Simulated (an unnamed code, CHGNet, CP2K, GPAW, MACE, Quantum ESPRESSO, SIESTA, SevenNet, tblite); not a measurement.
**Forces in MgAl2C2 (P-3m1) (90 atoms), program by program**

Aim: forces, pressure and gap of MgAl2C2 (P-3m1) (90 atoms) at one geometry, from other programs and methods, against plane-wave PBE.

Results are calculated, not measured.

## 1. The cell

The cell holds 90 atoms (18 Mg, 36 Al and 36 C), with edges of 10.13, 10.13 and 11.63 Å. Recipe: MgAl2C2, space group P-3m1, structure from the Crystallography Open Database, 3 x 3 x 2 conventional cells; every coordinate displaced by a Gaussian of 0.01 Å. Then every atom was moved at random, 0.05 Å r.m.s. a Cartesian component. The density is 2.96 g/cm³.

## 2. The reference input

Quantum ESPRESSO 7.5: Kohn-Sham DFT, PBE, SSSP efficiency 1.3.0 pseudopotentials, plane waves. Its input, pw.in:

```
&control
  calculation = 'scf'
  pseudo_dir = './pseudo'
  outdir = './tmp'
  disk_io = 'none'
  tprnfor = .true.
  tstress = .true.
/
&system
  ibrav = 0
  nat = 90
  ntyp = 3
  ecutwfc = 45
  ecutrho = 360
  nosym = .true.
  occupations = 'smearing'
  smearing = 'fd'
  degauss = 0.003675
/
&electrons
  conv_thr = 4.5e-07
  electron_maxstep = 100
  mixing_beta = 0.2
  mixing_mode = 'local-TF'
  diagonalization = 'david'
/
ATOMIC_SPECIES
Mg 24.305 Mg.upf
Al 26.982 Al.upf
C 12.011 C.upf
CELL_PARAMETERS angstrom
10.13100 0.00000 0.00000
-5.06550 8.77370 0.00000
0.00000 0.00000 11.63400
ATOMIC_POSITIONS crystal
Mg 0.00131 0.99515 0.00119
Al 0.11553 0.21942 0.18463
Al 0.23121 0.11625 0.31749
C 0.10720 0.21629 0.37481
[... 84 atom lines left out ...]
C 0.78783 0.89524 0.85995
C 0.89427 0.78135 0.63155
K_POINTS gamma
```

```console
$ OMP_NUM_THREADS=1 mpirun -np 2 pw.x -in pw.in > output.txt
```

It took 3.9 min on 2 MPI ranks of Arm Neoverse V2, shared host; peak memory 2.4 GiB.

It converged with an r.m.s. force component of 1.4 eV/Å and a pressure of 3.7 GPa.

Its highest filled and lowest empty levels lie 1.81 eV apart on its k-points.

## 3. What was run beside it

- CHGNet: machine-learned potential, published weights.
- CP2K 2026.2: Gaussian basis with GTH pseudopotentials and a plane-wave density; labels give functional, basis (MOLOPT sets; SR short-range, UZH the newer set with its own potentials), grid cutoff/relative cutoff and solver (OT: orbital transformation; TRS4, TC2, SIGN: linear-scaling purification with its sparsity filter), or its built-in tight binding.
- GPAW 26.7.0: PAW with atomic orbitals (LCAO), plane waves or a real-space grid of spacing h.
- MACE: machine-learned potential, published weights.
- Quantum ESPRESSO 7.5: plane waves; labels (QE) give functional, pseudopotential set and cutoffs of waves/density.
- SIESTA 5.4.2: numerical atomic orbitals, whose automatically made sets are far from complete, with PseudoDojo norm-conserving potentials that we converted to its format (checked against plane waves on the same files for H, C, O, Si, Ge and Ca alone); labels give functional, basis size, energy shift and mesh cutoff.
- SevenNet: machine-learned potential, published weights.
- tblite 0.8.0: extended tight binding, driven from Python.

All use the same cell and atoms, and the electronic-structure runs the same k-mesh.

## 4. Side by side

Differences are against the reference: forces as r.m.s. over components, share as that over the reference's r.m.s. force, slope as the fitted ratio of a run's forces to the reference's.

| run | Δ force, r.m.s. (meV/Å) | share (%) | slope | Δ pressure (GPa) | Δ gap (eV) | cores | CPU time | memory (GiB) |
| --- | --- | --- | --- | --- | --- | --- | --- | --- |
| reference | - | - | - | - | - | 2 | 7.8 min | 2.4 |
| CHGNet 0.3.0 potential | 563 | 40.3 | 0.657 | -0.857 | - | 1 | - | - |
| CP2K PBE, DZVP-UZH, 1200/50 Ry, diagonalisation | 203 | 14.6 | 1.002 | 0.103 | -0.0415 | 2 | - | - |
| CP2K PBE, DZVP-UZH, 600/50 Ry, diagonalisation (coarse) | 368 | 26.4 | 1.002 | 0.157 | -0.0518 | 4 | - | - |
| GPAW LDA, LCAO dzp, h 0.2 Å | 20.6 | 1.48 | 0.998 | - | -0.0958 | 1 | - | - |
| GPAW PBE, LCAO dzp, h 0.2 Å | 82.7 | 5.93 | 1.005 | - | -0.0217 | 1 | - | - |
| GPAW PBE, LCAO sz(dzp), h 0.2 Å (coarse) | 549 | 39.3 | 1.228 | - | 0.106 | 1 | - | - |
| GPAW PBE, LCAO szp(dzp), h 0.2 Å (coarse) | 88.2 | 6.32 | 1.035 | - | -0.106 | 1 | - | - |
| MACE MPA-0 medium potential | 224 | 16.1 | 0.874 | -0.224 | - | 1 | - | - |
| QE PBE, gbrv-1.5, 40/200 Ry | 9.70 | 0.695 | 0.996 | -0.0394 | 0.0089 | 2 | 3.9 min | 1.1 |
| QE PBE, sssp-1.3.0-efficiency, 45/360 Ry, paro | 0.111 | 0.008 | 1.000 | -0.0027 | -2.0e-4 | 4 | 10 min | 2.8 |
| SIESTA PBE, DZ, shift 0.01 Ry, mesh 500 Ry (coarse) | 501 | 35.9 | 1.145 | 8.80 | 0.197 | 2 | - | - |
| SIESTA PBE, DZP, shift 0.01 Ry, mesh 500 Ry | 91.6 | 6.57 | 1.029 | 3.13 | -0.0865 | 2 | - | - |
| SevenNet l3i5 potential | 226 | 16.2 | 0.875 | -0.540 | - | 1 | - | - |
| tblite GFN1-xTB | 574 | 41.2 | 0.893 | 27.9 | - | 1 | - | - |

Rows marked coarse were listed beforehand as settings not expected to be converged; some can still land near the reference.

CPU time is summed over cores on shared hosts, so it is rough.

## 5. What came out

Forces lie from 0.008 % (QE PBE, sssp-1.3.0-efficiency, 45/360 Ry, paro) to 41 % (tblite GFN1-xTB) of the reference's r.m.s. force of 1.4 eV/Å away from it. Other PBE runs on plane waves or a grid: QE PBE, gbrv-1.5, 40/200 Ry 0.69 % and QE PBE, sssp-1.3.0-efficiency, 45/360 Ry, paro 0.008 % of the r.m.s. force; the reference has errors of its own, so differences under a few per cent don't tell which side is nearer the exact PBE result. With the reference's own potentials and cutoffs, another solver or threshold moves forces by 0.008 % (QE PBE, sssp-1.3.0-efficiency, 45/360 Ry, paro). The PBE runs in local orbitals, coarse settings apart, differ by 5.9 % (GPAW PBE, LCAO dzp, h 0.2 Å) to 15 % (CP2K PBE, DZVP-UZH, 1200/50 Ry, diagonalisation); basis, grid and potentials can all enter.

Tight binding differs by 41 % (tblite GFN1-xTB); it is another model, with fitted parameters of its own, and the xTB methods hold dispersion. Machine-learned potentials differ by 16 % (MACE MPA-0 medium potential) to 40 % (CHGNet 0.3.0 potential); they were trained on other programs' data. Among those trained on PBE data the slope goes as low as 0.66, which softening far from their training structures can give, though the reference's k-sampling is untested too. Rows with another functional or a dispersion term differ by 1.5 % (GPAW LDA, LCAO dzp, h 0.2 Å), which mixes the change of model with differences of basis and potentials. Runs with settings chosen to be coarse differ by 6.3 % (GPAW PBE, LCAO szp(dzp), h 0.2 Å) to 39 % (GPAW PBE, LCAO sz(dzp), h 0.2 Å), their programs' other errors included. GPAW PBE, LCAO sz(dzp), h 0.2 Å stiffens the forces by a factor of 1.23 while following their directions (correlation 0.968); the slopes of the 4 GPAW runs lie between 1.00 and 1.23. From CP2K PBE, DZVP-UZH, 600/50 Ry, diagonalisation to the finer CP2K PBE, DZVP-UZH, 1200/50 Ry, diagonalisation the share falls from 26 to 15 %. Pressures at PBE, coarse settings apart, lie -0.04 to +3.13 GPa from the reference's. Gaps at PBE, coarse settings apart, lie -0.09 to +0.01 eV from the reference's, on k-points that hold the band edges only if these fold onto them. A pressure off by over 25 GPa (tblite GFN1-xTB) is no usable stress for this cell.

Caveats: Periodic xTB results under one method name differ between programs and library versions. The potentials hold different valence shells: 288 electrons in the reference, 432 in CP2K with DZVP-UZH, 432 in GPAW, 432 in Quantum ESPRESSO with GBRV and 432 in SIESTA; this bears on time and differences. The reference's pressure holds the uncorrected Pulay stress of its 45 Ry basis, so small pressure differences may be the reference's own error. Machine-learned potentials mimic data converged in k, so the reference's own k-point error enters their differences. The reference's stress is far from hydrostatic: its diagonal is 5.6, 6.0, -0.6 GPa, compression counted positive. The published positions, changed by the recipe (random displacements or longer bonds to H), lie far from the minimum at this level of theory. The electronic-structure runs sample only Γ, in a cell whose shortest periodic width is 9 Å. The reference's pressure of 3.7 GPa reflects the volume that the recipe set, positions that aren't this level's minimum and the coarse k-sampling. Where levels are smeared, the DFT runs use Fermi–Dirac occupations at 580 K (0.05 eV), and energies are free energies. The atoms were displaced at random, and shares hang on the size of the forces that this gives. The reference's cutoffs and mesh weren't converged further here.

[Logs are printed without paths, hosts, clocks, repeated set-up lines and the standing remarks that a program may print on its own settings, such as how far it seeks lower states.]

[Hosts, paths, dates, database ids (printed as entryN), source tags and the programs' standing remarks are cut or masked in the printed files.]

[Cells were taken only where this reference lay near another plane-wave run.]
